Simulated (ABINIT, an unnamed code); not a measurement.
# KCdF3 (Pm-3m): one GW calculation in two programs, part 2 of 3

At matched settings, how closely do two programs agree for KCdF3 (Pm-3m)?

ABINIT 10.8.3 and the unnamed code; LDA and many-body steps on it, plane waves. Known limits of the many-body steps: not at the basis limit; d shell near the gap, gap tends to lie low; no spin-orbit coupling; coarse k mesh.

So far. Step 3 (Screening, 2×2×2 mesh, 80 bands, screening to 114.3 eV): Local fields lower ε∞ by 5 %. On a Γ-centred mesh this coarse the value itself is usually too large, while a short band sum pulls it down. Step 4 (ABINIT, norm-conserving, Godby-Needs plasmon pole): The gap on the mesh goes from 2.83 eV to 6.32 eV, a correction of +3.49 eV.

### 6. ABINIT, norm-conserving, contour deformation

This step: G0W0 on LDA, plane waves, norm-conserving pseudopotentials.

Input file run.abi:

```
acell 3*1.0 Angstrom
rprim 
  4.382089020000 0.000000000000 0.000000000000
  0.000000000000 4.382089020000 0.000000000000
  0.000000000000 0.000000000000 4.382089020000
ntypat 3
znucl 19 48 9
natom 5
typat 1 2 3 3 3
xred 
  0.000000000000 0.000000000000 0.000000000000
  0.500000000000 0.500000000000 0.500000000000
  0.000000000000 0.500000000000 0.500000000000
  0.500000000000 0.000000000000 0.500000000000
  0.500000000000 0.500000000000 0.000000000000
pp_dirpath "pseudos"
pseudos "K.upf, Cd.upf, F.upf"
ecut 47
ngkpt 2 2 2
nshiftk 1
shiftk 0 0 0
kptopt 1
chksymbreak 0
istwfk *1
occopt 1
irdwfk 1
optdriver 4
nband 80
gwcalctyp 2
ecutsigx 47
symsigma 1
nkptgw 2
kptgw 
  0.5000000000 0.5000000000 0.5000000000
  0.0000000000 0.0000000000 0.0000000000
bdgw 
  24 28
  23 28
ecuteps 4.2
irdscr 1
indata_prefix "in"
outdata_prefix "out"
tmpdata_prefix "tmp"
```

Launch:

```bash
$ OMP_NUM_THREADS=1 mpirun -n 4 abinit run.abi > log
```

Output:

```text
.Version 10.8.3 of ABINIT. v10.8.2 released Aug 2026.

 Symmetries : space group Pm -3 m (#221); Bravais cP (primitive cubic)
[... echo of the input left out ...]
== DATASET  1 ==================================================================
-   mpi_nproc: 4, omp_nthreads: 1 (-1 if OMP is not activated)

--- !DatasetInfo
iteration_state: {dtset: 1, }
dimensions: {natom: 5, nkpt: 4, mband: 80, nsppol: 1, nspinor: 1, nspden: 1, mpw: 8778, }
cutoff_energies: {ecut:  47.0, pawecutdg:  -1.0, }
electrons: {nelect:   5.00000000E+01, charge:   0.00000000E+00, occopt:   1.00000000E+00, tsmear:   1.00000000E-02, }

 SIGMA: Calculation of the GW corrections

 Based on a program developped by R.W. Godby, V. Olevano, G. Onida, and L. Reining.
 Incorporated in ABINIT by V. Olevano, G.-M. Rignanese, and M. Torrent.
.Using double precision arithmetic ; gwpc =  8

[... cell and pseudopotentials left out ...]
--------------------------------------------------------------------------------

 ==== K-mesh for the wavefunctions ====
 Number of points in the irreducible wedge :     4
[... list of points left out ...]
 Together with 48 symmetry operations and time-reversal symmetry
 yields     8 points in the full Brillouin Zone.

 ==== Q-mesh for screening function ====
 Number of points in the irreducible wedge :     4
[... list of points left out ...]
 Together with 48 symmetry operations and time-reversal symmetry
 yields     8 points in the full Brillouin Zone.

 vcoul_init : cutoff-mode = AUXILIARY_FUNCTION
 q-points for optical limit:   1
     1)      0.000010    0.000020    0.000030
 setmesh: FFT mesh size selected  =    54x   54x   54
          total number of points  =       157464

 Number of electrons calculated from density =   50.0000; Expected =   50.0000
[...]
number of omega for Sigma on real axis              0
 max omega for Sigma on real axis  [eV]           0.00
 zcut for avoiding poles [eV]                     0.10

 EPSILON^-1 parameters (SCR file):
 dimension of the eps^-1 matrix on file            251
 dimension of the eps^-1 matrix used               251
 number of plane-waves for wavefunctions          8733
 number of bands                                    80
 number of q-points in IBZ                           4
 number of frequencies                              24
 number of real frequencies                         16
 number of imag frequencies                          8

 matrix elements of self-energy operator (all in [eV])

 Perturbative Calculation

--- !SelfEnergy_ee
iteration_state: {dtset: 1, }
kpoint     : [   0.500,    0.500,    0.500, ]
spin       : 1
KS_gap     :    7.513
QP_gap     :   11.205
Delta_QP_KS:    3.692
data: !SigmaeeData |
     Band     E0 <VxcDFT>   SigX SigC(E0)      Z dSigC/dE  Sig(E)    E-E0       E
       24   1.503 -25.696 -32.242   4.899   0.777  -0.287 -26.975  -1.279   0.224
       24   0.000   0.000   0.000   0.000   0.000   0.000   0.000   0.000   0.000
       25   1.503 -25.696 -32.242   4.899   0.777  -0.287 -26.975  -1.279   0.224
[...]
--- !SelfEnergy_ee
iteration_state: {dtset: 1, }
kpoint     : [   0.000,    0.000,    0.000, ]
spin       : 1
KS_gap     :    4.618
QP_gap     :    8.172
Delta_QP_KS:    3.555
data: !SigmaeeData |
     Band     E0 <VxcDFT>   SigX SigC(E0)      Z dSigC/dE  Sig(E)    E-E0       E
[...]
28   9.542  -9.378  -3.862  -2.645   0.858  -0.165  -6.914   2.464  12.007
       28   0.000   0.000   0.000  -0.000   0.000   0.000  -0.000  -0.000  -0.000

== END DATASET(S) ==============================================================
================================================================================

 -outvars: echo values of variables after computation  --------
           etotal      0.0000000000E+00
            nband          80
             nkpt           4
          spgroup         221
 [... the other variables as echoed above ...]

 Calculation completed.
```

Numbers from this step:

```
G0W0 gap on the points computed              : 6.21 eV
starting gap on the mesh                     : 2.829 eV
k of the valence top                         : 0.5, 0.5, 0.5
k of the conduction bottom                   : 0, 0, 0
Z at the valence top                         : 0.777
Z at the conduction bottom                   : 0.847
least direct G0W0 gap on the computed points : 8.172 eV
```

Against G0W0 in ABINIT (2×2×2 mesh, 80 bands, screening to 114.3 eV, Godby-Needs plasmon pole), the gap moves by −0.106 eV.

### 7. The unnamed code, norm-conserving, Godby-Needs plasmon pole

This step: unnamed code; G0W0 on LDA, plane waves, norm-conserving pseudopotentials.

G0W0 replaces the xc potential by the self-energy, built once from these orbitals. Only a window of levels is corrected, while the sums run over the empty bands that the input names.

Input file input.yaml:

```yaml
crystal:
  lattice:
    - [4.38208902, 0.0, 0.0]
    - [0.0, 4.38208902, 0.0]
    - [0.0, 0.0, 4.38208902]
  atoms:
    - { symbol: K, position: [0.0, 0.0, 0.0] }
    - { symbol: Cd, position: [0.5, 0.5, 0.5] }
    - { symbol: F, position: [0.0, 0.5, 0.5] }
    - { symbol: F, position: [0.5, 0.0, 0.5] }
    - { symbol: F, position: [0.5, 0.5, 0.0] }
kpoints:
  mp_grid: { grid: [2, 2, 2] }
hamiltonian:
  xc: lda
  pseudopotentials: { kind: nc, accuracy: standard }
scf:
  occupations: { method: fixed }
gw:
  n_empty_bands: 55
  ecut_chi: 114.29
  qp_bands: [v2, c2]
  qp_kpoints: [[0.5, 0.5, 0.5], [0.0, 0.0, 0.0]]
  screening: { model: godby_needs }
  pair_densities: pseudo
  plasmon_pole_fit_frequency: 28.6234
basis:
  ecutwfc: 1278.94
```

Launch:

```bash
$ dft run input.yaml --threads 4 --pin off --max-ram 5529MiB --backend cpu --events-out ev --progress --plain --runs-dir out
```

Output:

```text
Warning: basis.ecutwfc = 1278.94 eV is below the records' recommended 1387.780699 eV, and the density's cutoff is lower with it unless basis.ecutrho_ratio is high enough to keep the records' density cutoff: compare with a run at a higher cutoff
Engine: dft, aarch64-unknown-linux-gnu
Pseudopotentials: kind: nc
Pseudopotential: K, nc, valence charge 9, recommended cutoff 979.609905 eV (normal), K.nc.paw (PseudoDojo's, or run here from an input of PseudoDojo's; its table is named by hamiltonian.pseudopotentials.accuracy)
Pseudopotential: Cd, nc, valence charge 20, recommended cutoff 1387.780699 eV (normal), Cd.nc.paw (PseudoDojo's, or run here from an input of PseudoDojo's; its table is named by hamiltonian.pseudopotentials.accuracy)
Pseudopotential: F, nc, valence charge 7, recommended cutoff 1142.878222 eV (normal), F.nc.paw (PseudoDojo's, or run here from an input of PseudoDojo's; its table is named by hamiltonian.pseudopotentials.accuracy)
Functional definition: SPW92
  exchange = slater_x
  correlation = pw_c
Crystal: 5 atoms, lattice volume = 84.148 Å³
Basis set: ecut = 1278.94 eV, 8733 PW (Γ)
Bands: 30, of which v1, the nominal top of the filled ones, is band 25 counted from 1 (24 counted from 0)
Symmetry: 48 space group operations
Space group: Pm-3m (ITA 221), of the structure as read, at distance tolerance 4.4e-5 Å
k-points: 4 of 8
Non-local potential: K, projectors of the file, l = 0: 2, l = 1: 2, l = 2: 2
Non-local potential: Cd, projectors of the file, l = 0: 2, l = 1: 2, l = 2: 2
Non-local potential: F, projectors of the file, l = 0: 2, l = 1: 2, l = 2: 1
Initial density: superposition of atomic densities (chi_scale 0.1, normalization cell, long waves kept (reshape's long-wave potential 0.00 eV rms))
Initial wavefunctions: pseudopotential atomic-orbital guess
Functional: x = slater, c = lda
SCF iter   1: F=—  HF=-7605.031330 eV  |F-HF|=—  |Δ(HF+E_count)|=         —  Δρ=2.11e-1  dr2=3.05e1  ethr=3.10e-3  ⟨swp⟩=8.2  Hψ=553  notcnv=0  defer=11
preconditioner: auto → Resta (q_TF=auto, 2.502 Å⁻¹)  ε∞=3.9  [insulator: Δε(μ)=0.793 eV  Ē_g=15.015 eV  n_scr=26 (ndim 8)  ℏωp=25.6 eV  f_vac=0.061  ε∞_Penn≈3.9]
SCF iter   2: F=—  HF=-7596.074676 eV  |F-HF|=—  |Δ(HF+E_count)|=    8.96e0  Δρ=5.84e-2  dr2=1.87e0  ethr=3.10e-3  ⟨swp⟩=5.5  Hψ=402  notcnv=0  defer=8
SCF iter   3: F=—  HF=-7595.448760 eV  |F-HF|=—  |Δ(HF+E_count)|=   6.26e-1  Δρ=2.15e-2  dr2=4.03e-1  ethr=3.10e-3  ⟨swp⟩=4.0  Hψ=244  notcnv=0  defer=9
SCF iter   4: F=—  HF=-7595.290688 eV  |F-HF|=—  |Δ(HF+E_count)|=   1.58e-1  Δρ=1.02e-2  dr2=1.12e-1  ethr=8.06e-4  ⟨swp⟩=3.5  Hψ=197  notcnv=0  defer=10
SCF iter   5: F=—  HF=-7595.242591 eV  |F-HF|=—  |Δ(HF+E_count)|=   4.81e-2  Δρ=2.20e-3  dr2=6.43e-3  ethr=2.23e-4  ⟨swp⟩=3.2  Hψ=280  notcnv=0  defer=11
SCF iter   6: F=—  HF=-7595.240663 eV  |F-HF|=—  |Δ(HF+E_count)|=   1.93e-3  Δρ=5.81e-4  dr2=2.43e-4  ethr=1.29e-5  ⟨swp⟩=4.0  Hψ=242  notcnv=0  defer=10
SCF iter   7: F=—  HF=-7595.240650 eV  |F-HF|=—  |Δ(HF+E_count)|=   1.28e-5  Δρ=5.70e-5  dr2=4.69e-6  ethr=4.86e-7  ⟨swp⟩=2.2  Hψ=210  notcnv=0  defer=9
SCF iter   8: F=—  HF=-7595.240650 eV  |F-HF|=—  |Δ(HF+E_count)|=   4.82e-8  Δρ=1.42e-5  dr2=2.14e-7  ethr=9.37e-9  ⟨swp⟩=2.5  Hψ=214  notcnv=0  defer=7
SCF iter   9: F=-7595.240650 eV  HF=-7595.240650 eV  |F-HF|=1.59e-9  |Δ(HF+E_count)|=   3.35e-8  Δρ=2.16e-6  dr2=5.08e-9  ethr=2.00e-10  ⟨swp⟩=15.2  Hψ=606  notcnv=0
SCF 1 converged in 9 iterations: F = -7595.240650 eV  dr2 = 5.08e-9
NSCF: frozen V_eff on 4 k-points
G₀W₀ screening: q 1/4
[... further progress lines ...]
SCF converged after 9 iterations
Free energy (F): -7595.240650 eV
Harris-Foulkes:  -7595.240650 eV  (|F-HF|=1.59e-9)
Internal energy: -7595.240650 eV  (E = F + TS)
E sigma→0 (E₀):  -7595.240650 eV
Fermi energy:    3.728990 eV
--- Per-component energies (eV) ---
  E_band       = -704.094807
  E_kinetic    = 3271.841801
  E_local      = -8104.182281  (includes V_loc(G=0)·N_el)
  E_nonlocal   = -1.945402
  E_hartree    = 2682.387667
  E_xc         = -1265.891384
  E_vxc        = -1234.587047  (∫ρ·V_xc dr)
  E_ewald      = -4177.451051
  E_smearing   = -0.000000  (= −TS)
  E_closure    = 0.000000  (closes the sum)
  Σ components = -7595.240650   (vs F -7595.240650, Δ=0.00e0)
--- Band table (eV) ---
  k-point 0: bands = [... 21 lower, 1.8933, 1.9458, 1.9458, 1.9458, 6.5579, 11.7668, 11.7668, 12.0712, ... 1 higher]
  k-point 1: bands = [... 21 lower, 1.8764, 1.9735, 2.1108, 2.1108, 9.1269, 10.4107, 12.5006, 13.5420, ... 1 higher]
  k-point 2: bands = [... 21 lower, 2.0553, 2.0553, 2.3094, 3.7275, 10.4947, 12.1279, 12.1279, 12.3598, ... 1 higher]
  k-point 3: bands = [... 21 lower, 2.3206, 2.3206, 3.7290, 3.7290, 11.2408, 11.2408, 11.2408, 12.3681, ... 1 higher]
--- G₀W₀: ω_p = 28.6234 eV, 8 q-points, 55 empty bands' worth ---
  eigenvalues of the whole cell's RPA ε∞ on this k-mesh (on a slab, of 1 + 4πα/V) = 2.3297, 2.3297, 2.3297; static W/v taken at q = 0 is 0.429249
  GN-PPA: 116788/434825 pairs with Re ω̃² < 0 across q-mesh
  bands read: the sum over 80 bands ends inside a degenerate multiplet in 3 slots, whose members it reads at an even weight; the widest, k=0: bands 79 to 81 (counted from 1) at 2/3 each
    ik  band        ε_KS         Σx   Σc(E_QP)       V_xc       Z   E_QP_lin       E_QP  E_QP is
     0    24      1.9458   -29.7584     6.1752   -21.8122  0.7865     0.1554     0.1748  root
     0    25      1.9458   -29.7584     6.1752   -21.8122  0.7865     0.1554     0.1748  root
     0    26      6.5579    -7.0214    -3.1782   -12.2060  0.8718     8.5803     8.5643  root
     0    27     11.7668    -3.8642    -3.1311    -9.3810  0.8865    14.1759    14.1525  root
     3    24      3.7290   -32.7068     5.4530   -25.6905  0.8100     2.1510     2.1657  root
     3    25      3.7290   -32.7068     5.4530   -25.6905  0.8100     2.1510     2.1657  root
     3    26     11.2408    -5.0529    -3.3134   -10.6960  0.8770    13.5934    13.5703  root
     3    27     11.2408    -5.0529    -3.3134   -10.6960  0.8770    13.5934    13.5703  root
```

The job ended after 7.2 s (4 threads; peak memory 0.65 GiB; 27 s of CPU time).

In the SCF lines HF is the Harris–Foulkes energy and dr2 the Hartree energy of the density residual, in eV; the loop may stop once dr2 is under the threshold and the program's other checks hold. Hψ counts applications of the Hamiltonian.

This step gave:

* G0W0 gap on the points computed: 6.399 eV
* starting gap on the mesh: 2.829 eV
* Z at the valence top: 0.8100
* Z at the conduction bottom: 0.8718
* k of the valence top: -0.5, -0.5, -0.5
* k of the conduction bottom: 0, 0, 0
* gap by the linearised equation: 6.429 eV

Against G0W0 in ABINIT (2×2×2 mesh, 80 bands, screening to 114.3 eV, Godby-Needs plasmon pole), the gap moves by +0.083 eV.

[end of part 2 of 3]

[Paths, hosts, dates, memory and timing lines, banners, echoed tables and standing remarks are left out of the program output.]

[Logs are printed without paths, hosts, clocks, repeated set-up lines and the standing remarks that a program may print on its own settings, such as how far it seeks lower states.]

[Runs of the session that timed out or met a known fault of the program may be left out.]

[Hosts, paths, dates, database ids (printed as entryN), source tags and the programs' standing remarks are cut or masked in the printed files.]

[G0W0 gaps are taken among the corrected bands and points alone; a level outside them can change the order at an edge.]

[Where the unnamed code stands beside ABINIT at settings called matched, ABINIT's density can come from a denser mesh and the files from another edition; pairs whose starting gaps differed by over 0.03 eV were left out, so agreement reads better than it is.]
